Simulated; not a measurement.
# Charge state +1 of vanadium_Si in SiC (P6_3mc), part 2 of 2

Aim: the structure, spin and electronic states of vanadium_Si in SiC (P6_3mc) with charge +1. The model is a cell of 108 host atoms with 1 Si taken out and 1 V put in.

Plane-wave PAW DFT, r2SCAN; relaxation and single points of a defect supercell at fixed charge in a uniform background.

So far: Set-up; Relaxation, r2SCAN.

**3. Levels and charges at this geometry**

Level of this step: plane-wave PAW DFT, r2SCAN; single point of a charged defect supercell on the structure relaxed with r2SCAN; PAW set soft_1.

Defect states can disperse in a cell of this size, so the energy is taken again at a 2×2×2 shifted mesh, on the relaxed structure. This run also reports how far each state near the gap is spread.

The sampling is now a 2×2×2 shifted mesh.

File qp1.point/input.yaml:

```yaml
crystal:
  checkpoint: "../qp1.relax.run"
  host: checkpoint
total_charge: 1
basis:
  ecutwfc: 500
  xc_grid: 2
hamiltonian:
  xc: r2scan
  pseudopotentials: { kind: paw, paw: { folder: soft_1 } }
kpoints:
  mp_grid: { grid: [2, 2, 2], shift: [0.5, 0.5, 0.5] }
scf:
  occupations: { method: fermi_dirac, width: 0.01 }
  max_iter: 60
output:
  forces: true
  eigenvalues: true
  charged_corrections:
    epsilon: [7.09, 7.09, 7.35]
    static_epsilon: [10.43, 10.43, 10.95]
    defect_position: [0.666667, 0.666667, 0.499722]
  eigenstates: { localisation: true }
  populations: true
  band_densities: [{ bands: [v1, v1] }, { bands: [c1, c1] }]
  write_density: true
  write_potential: true
  volumetric_format: npy
  elf: true
checkpoint:
  read: "../qp1.relax.run"
  write: "../qp1.point.run"
  compress: false
  write_wavefunctions: false
  write_every: 100000
```

Run with:

```
$ dft run input.yaml --threads 4 --pin off --max-ram 15073MiB --backend cpu --events-out ev --progress --plain --runs-dir out
```

Numbers of over 12 decimals in the logs are rounded to 6 here.

Output:

```text
[...]
crystal.checkpoint: the structure is that of <dir>, a `relax` run, at its step 5: its result, under r2scan at a charge of 1 e; 108 atoms read, 0 with a starting moment; crystal.structure_sha256 for this input is
[...]
Crystal: 108 atoms, lattice volume = 1116.095 Å³
Basis set: ecut = 500 eV, 28399 PW (Γ), exchange–correlation on 144×144×240 points (8 copies of the dense FFT grid, shifted against one another)
Bands: 328, of which v1, the nominal top of the filled ones, is band 220 counted from 1 (219 counted from 0)
Symmetry: 1 space group operations
[...]
k-points: 4 of 8 (time reversal used)
[...]
Stability of the state it starts from, as read at its close in the unpolarized treatment: not read negative (Ritz values of 1 − χ₀K, real part plus size of imaginary part, from 0.99 to 1.3, by its mixing steps under no symmetry)
[...]
SCF iter   8: F=-50418.480086 eV  HF=-50418.480086 eV  |F-HF|=5.56e-9  |Δ(HF+E_count)|=   1.48e-8  Δρ=1.06e-6  dr2=1.50e-8  dr2_τ=1.03e-9  ethr=2.27e-11  ⟨swp⟩=13.5  Hψ=8409  notcnv=0
SCF 1 converged in 8 iterations: F = -50418.480086 eV  dr2 = 1.50e-8
[...]
SCF converged after 8 iterations
Free energy (F): -50418.480086 eV
[...]
Internal energy: -50418.480086 eV  (E = F + TS)
E sigma→0 (E₀):  -50418.480086 eV
Fermi energy:    10.143612 eV
[...]
--- Forces (eV/Å), atoms counted from 1 ---
  atom   1  Si     0.04534407    -0.02819777     0.03610848
  atom   2  Si    -0.03501081     0.02366627     0.02620972
  [... 2 atoms left out ...]
  atom   5  Si    -0.08267393    -0.09673692    -0.01593364
  [... 23 atoms left out ...]
  atom  29  Si     0.11225254    -0.04445944    -0.01677671
  [... 23 atoms left out ...]
  atom  53  Si     0.04869124     0.12887633    -0.01015358
  [... 5 atoms left out ...]
  atom  59  C     -0.28767204    -0.13282332    -0.10573799
  [... 11 atoms left out ...]
  atom  71  C     -0.04476818     0.01918062    -0.01637517
  [... 17 atoms left out ...]
  atom  89  Si     0.07634483    -0.07481392    -0.01097412
  [... 9 atoms left out ...]
  atom  99  Si     0.04113495    -0.00214879     0.10567072
  [... 1 atom left out ...]
  atom 101  V      0.19035553    -0.09602627     0.11176183
  [... 2 atoms left out ...]
  atom 104  C      0.05590236    -0.05683758    -0.01958550
  [... 2 atoms left out ...]
  atom 107  C     -0.04422361     0.31001010    -0.09412842
  [... 1 atom left out ...]
  max |Σ_I F_I| component: 6.62e-2 eV/Å
[...]
F Makov-Payne    = n/a  (the rows are of the electrons' constant alone; dft place-levels tells what screens the charge)
[...]
--- Band table (eV) ---
[...]
[... further k-points left out ...]
--- Löwdin populations: 108 sites ---
  site symbol       q [e]
     0     Si      2.9254
     1     Si      2.9269
  [... 2 atoms left out ...]
     4     Si      2.9505
  [... 23 atoms left out ...]
    28     Si      2.9460
  [... 23 atoms left out ...]
    52     Si      2.9507
  [... 5 atoms left out ...]
    58      C      4.9420
  [... 11 atoms left out ...]
    70      C      4.9417
  [... 17 atoms left out ...]
    88     Si      2.9462
  [... 9 atoms left out ...]
    98     Si      2.9483
  [... 1 atom left out ...]
   100      V     11.7219
  [... 2 atoms left out ...]
   103      C      4.9373
  [... 2 atoms left out ...]
   106      C      4.9424
  [... 1 atom left out ...]
  spilling = 0.009849 (of n_electrons = 440.000000)
--- Band densities, each state counted as filled ---
  window                                       electrons  max residual (eV)  cut levels
  bands: [v1, v1]                               2.000000             2.1e-9           0
  bands: [c1, c1]                               2.000000             1.5e-4           0
```

Run time: 3.8 min. Hardware: 4 threads of Arm Neoverse V1, shared host; peak memory 8.2 GiB.

Under r2SCAN at a 2×2×2 shifted mesh the largest force component on this structure is 0.31 eV/Å, so it isn't at rest in these settings.

From eigenstates.tsv, first k-point; energies on the run's zero. The participation number counts the atoms that a state is spread over, of 108; bands count from 0.

| spin | band | energy (eV) | occupation | participation | largest share on | share |
| --- | --- | --- | --- | --- | --- | --- |
| both | 214 | 8.756 | 2.00 | 67.1 | C79 | 0.03 |
| both | 215 | 8.816 | 2.00 | 69.2 | C106 | 0.03 |
| both | 216 | 8.943 | 2.00 | 74.2 | C108 | 0.03 |
| both | 217 | 8.993 | 2.00 | 72.0 | C94 | 0.03 |
| both | 218 | 9.074 | 2.00 | 65.2 | C91 | 0.03 |
| both | 219 | 9.196 | 2.00 | 72.5 | C12 | 0.02 |
| both | 220 | 10.907 | 0.00 | 2.2 | V101 | 0.68 |
| both | 221 | 11.038 | 0.00 | 2.2 | V101 | 0.67 |
| both | 222 | 11.692 | 0.00 | 8.6 | V101 | 0.32 |
| both | 223 | 11.815 | 0.00 | 9.5 | V101 | 0.30 |
| both | 224 | 11.999 | 0.00 | 5.3 | V101 | 0.41 |

Under r2SCAN at the first k-point of a 2×2×2 shifted mesh, the highest filled state is spread over 73 of 108 atoms, and the lowest empty one, 1.71 eV above it, is spread over 2 of 108 atoms.

Löwdin populations of the atoms near the centre, and their excess over far atoms of the same element, which can also hold differences between inequivalent host sites (the log counts sites from 0):

| atom | distance from the centre (Å) | electrons | excess |
| --- | --- | --- | --- |
| V101 | 0.03 | 11.722 | - |
| C107 | 1.91 | 4.942 | -0.030 |
| C59 | 1.91 | 4.942 | -0.031 |
| C104 | 1.92 | 4.937 | -0.035 |
| C71 | 1.93 | 4.942 | -0.031 |
| Si29 | 3.09 | 2.946 | 0.011 |
| Si89 | 3.09 | 2.946 | 0.011 |
| Si5 | 3.09 | 2.950 | 0.016 |

Smooth density of the highest filled band in the ac plane at fractional y = 0.667, through the centre, with atoms of Si and C and V within 0.45 Å of it.

Ten steps, logarithmic in the rise over the least value, from '_' (0.00 × 1e-2 Å⁻³) to '@' (1.47 × 1e-2 Å⁻³), each cell a mean:
```
======++++==========--==++++====--==--====++========
####++--..::==**####**==::..::==******++--....--++##
@@@@%%++--==##%%@@@@@@##==--++##@@@@@@%%**----**%%@@
@@%%##++--++##%%@@%%%%##====**%%@@%%%%%%**==++##%%@@
======--::--++++++====--::::==++++======--::--==++++
____::--==--::________::--==--..______..::----::..__
____--++****==::____..--++**++--..____..==****==::__
__..--++##**++::____..--++****--..____::==****++::..
____::--====::..______::--==--::______..::====--..__
____..::--::..________....::....::::::::::::::..____
....::----::..______..::--::::::==++--::::::....____
..::----------........::------==##%%##++::..........
==--::..::::..::--==--....::--==**##**==::....__..--
##**==::____::==**##**==..__..::::====--::____..--**
%%##++--..::==**##%%**==::..--++++++++==::__::==++##
##++==::..--++##%%##++--....--++**++----..__--++##%%
==--....::::::======::::::::::......__..::::::::--==
____::==++++--..____..--++++==--..____::==++++==::__
__::++##%%##++::____--**####**==..__..==**####++--..
__--++####**--..__..--**####**--____::==**####++::__
__..--====--..______..--==--::..____..::--==--::..__
__....--==++==--..__..::--==++==::__..::::==++++--..
..==++**##%%##++::::++**######**==..--++**##%%##**--
--++####%%%%##**--==**####%%%%##++--++####%%%%##**==
```
Columns run along a (9.2 Å), rows up along c (15.1 Å). Atoms in or near the plane, at fractional coordinates: Si at (0.00, 0.50), Si at (0.00, 0.00), C at (0.00, 0.87), C at (0.00, 0.37), Si at (0.33, 0.50), Si at (0.33, 0.00), C at (0.33, 0.87), C at (0.33, 0.37), V at (0.66, 0.50), Si at (0.67, 0.00), C at (0.67, 0.87), C at (0.67, 0.37).

Smooth density of the lowest empty band in the ac plane at fractional y = 0.667, through the centre, with atoms of Si and C and V within 0.45 Å of it.

Values in units of 1e-1 Å⁻³, 13 rows by 16 columns, each cell a mean:
```
0.0 0.0 0.0 0.0 0.0 0.0 0.0 0.0 0.0 0.0 0.0 0.0 0.0 0.0 0.0 0.0
0.0 0.0 0.0 0.0 0.0 0.0 0.0 0.0 0.0 0.0 0.0 0.0 0.0 0.0 0.0 0.0
0.0 0.0 0.0 0.0 0.0 0.0 0.0 0.0 0.0 0.0 0.0 0.0 0.0 0.0 0.0 0.0
0.0 0.0 0.0 0.0 0.0 0.0 0.0 0.0 0.0 0.0 0.0 0.0 0.0 0.0 0.0 0.0
0.0 0.0 0.0 0.0 0.0 0.0 0.0 0.0 0.0 0.0 0.0 0.0 0.0 0.0 0.0 0.0
0.0 0.0 0.0 0.0 0.0 0.0 0.1 0.0 0.0 0.4 0.4 0.6 0.2 0.0 0.0 0.1
0.0 0.0 0.0 0.0 0.0 0.0 0.0 0.0 0.1 1.9 8.4 5.9 0.7 0.0 0.0 0.0
0.0 0.0 0.0 0.0 0.0 0.0 0.0 0.0 0.0 0.2 0.1 0.2 0.1 0.0 0.0 0.0
0.0 0.0 0.0 0.0 0.0 0.0 0.0 0.0 0.1 0.1 0.1 0.1 0.1 0.0 0.0 0.0
0.0 0.0 0.0 0.0 0.0 0.0 0.0 0.0 0.0 0.0 0.0 0.0 0.0 0.0 0.0 0.0
0.0 0.0 0.0 0.0 0.0 0.0 0.0 0.0 0.0 0.0 0.0 0.0 0.0 0.0 0.0 0.0
0.0 0.0 0.0 0.0 0.0 0.0 0.0 0.0 0.0 0.0 0.0 0.0 0.0 0.0 0.0 0.0
0.0 0.0 0.0 0.0 0.0 0.0 0.0 0.0 0.0 0.0 0.0 0.0 0.0 0.0 0.0 0.0
```
Columns run along a (9.2 Å), rows up along c (15.1 Å). Atoms in or near the plane, at fractional coordinates: Si at (0.00, 0.50), Si at (0.00, 0.00), C at (0.00, 0.87), C at (0.00, 0.37), Si at (0.33, 0.50), Si at (0.33, 0.00), C at (0.33, 0.87), C at (0.33, 0.37), V at (0.66, 0.50), Si at (0.67, 0.00), C at (0.67, 0.87), C at (0.67, 0.37).

Valence density in the ac plane at fractional y = 0.667, through the centre, with atoms of Si and C and V within 0.45 Å of it. It is the smooth field of the valence electrons, not physical close to the nuclei.

Ten steps, logarithmic in the rise over the least value, from '0' (0 e/Å³) to '9' (11 e/Å³), each cell a mean:
```
22211122222211122222211222
44210123443200124443100134
55421235555321245554311345
55432234554322345554322345
22221122222211222222211222
00112210000122100000122100
00233321001233310001333210
01234321001344321002344310
00122210000122210001222210
00112110000112110001122110
12233322222233224542233222
12333332112333358996333331
22211122222211148985211222
44210123443200124543100134
55421235555321245554211345
55432245554322345554322345
22221222222211222222211222
00112210000122100000122100
00233321001233310001233210
01234321001344321002344310
00122210000122210001222210
00112110000112110001122110
12233322222233222122233222
12333332112333332123333331
```
Columns run along a (9.2 Å), rows up along c (15.1 Å). Atoms in or near the plane, at fractional coordinates: Si at (0.00, 0.50), Si at (0.00, 0.00), C at (0.00, 0.87), C at (0.00, 0.37), Si at (0.33, 0.50), Si at (0.33, 0.00), C at (0.33, 0.87), C at (0.33, 0.37), V at (0.66, 0.50), Si at (0.67, 0.00), C at (0.67, 0.87), C at (0.67, 0.37).

**4. Summary of results**

```yaml
charge: +1
total_moment: none, the run has no spin polarisation
energy_gained_in_the_first_finished_relaxation_of_this_state_as_set_up: 3.81 eV, from the randomly displaced start
largest_displacement_from_the_ideal_sites: 0.05 Å
neighbours_of_v101: C 1.90, C 1.92, C 1.92, C 1.92, Si 3.09, Si 3.09, Si 3.09, Si 3.10, Si 3.10, Si 3.10, Si 3.10, Si 3.11, Si 3.11, Si 3.11 Å
correction_by_place_levels_image_charge_and_alignment_r2scan: 0.23 eV
move_of_v101_off_its_site: 0.03 Å
highest_filled_state_at_the_first_k_point: spread over 73 of 108 atoms
lowest_empty_state_at_the_first_k_point: 1.71 eV above it, spread over 2 of 108 atoms
```

**Reading.** At charge +1 the cell relaxes by 3.81 eV from its start (a figure that depends in part on that start) in its first finished relaxation; after the last one (r2SCAN) atoms stand up to 0.05 Å from the ideal sites; at the first k-point the highest filled state is spread over 73 of 108 atoms and the lowest empty one lies 1.71 eV above it. place-levels (r2SCAN) holds charge +1 at 0 μB, and puts (+1/0) at 1.04 eV above the valence top, with a gap of 2.37 eV. The energy fell by 3.815 eV from the randomly displaced start; against the sites as typed, C71 ends farthest off, by 0.05 Å, once the mean shift is taken out. Against a neutral run at the same places, place-levels reads the difference in charge as narrow (1.17 Å where it is widest against the cell, wide from 1.39 Å); the carrier so read can be that of either run. Limits: r2SCAN makes the gap too small and tends to spread out bound carriers; force components of up to 0.31 eV/Å remain in a run at the final settings.

[Logs are printed without paths, hosts, clocks, repeated set-up lines and the standing remarks that a program may print on its own settings, such as how far it seeks lower states.]

[Hosts, paths, dates, database ids (printed as entryN), source tags and the programs' standing remarks are cut or masked in the printed files.]

[A defect's name tells the site on which it was built; relaxed atoms can leave that site.]

[For some hosts the program warned that the k-mesh of the response run may be too coarse for force constants and the static dielectric constant; such warnings are not shown here.]
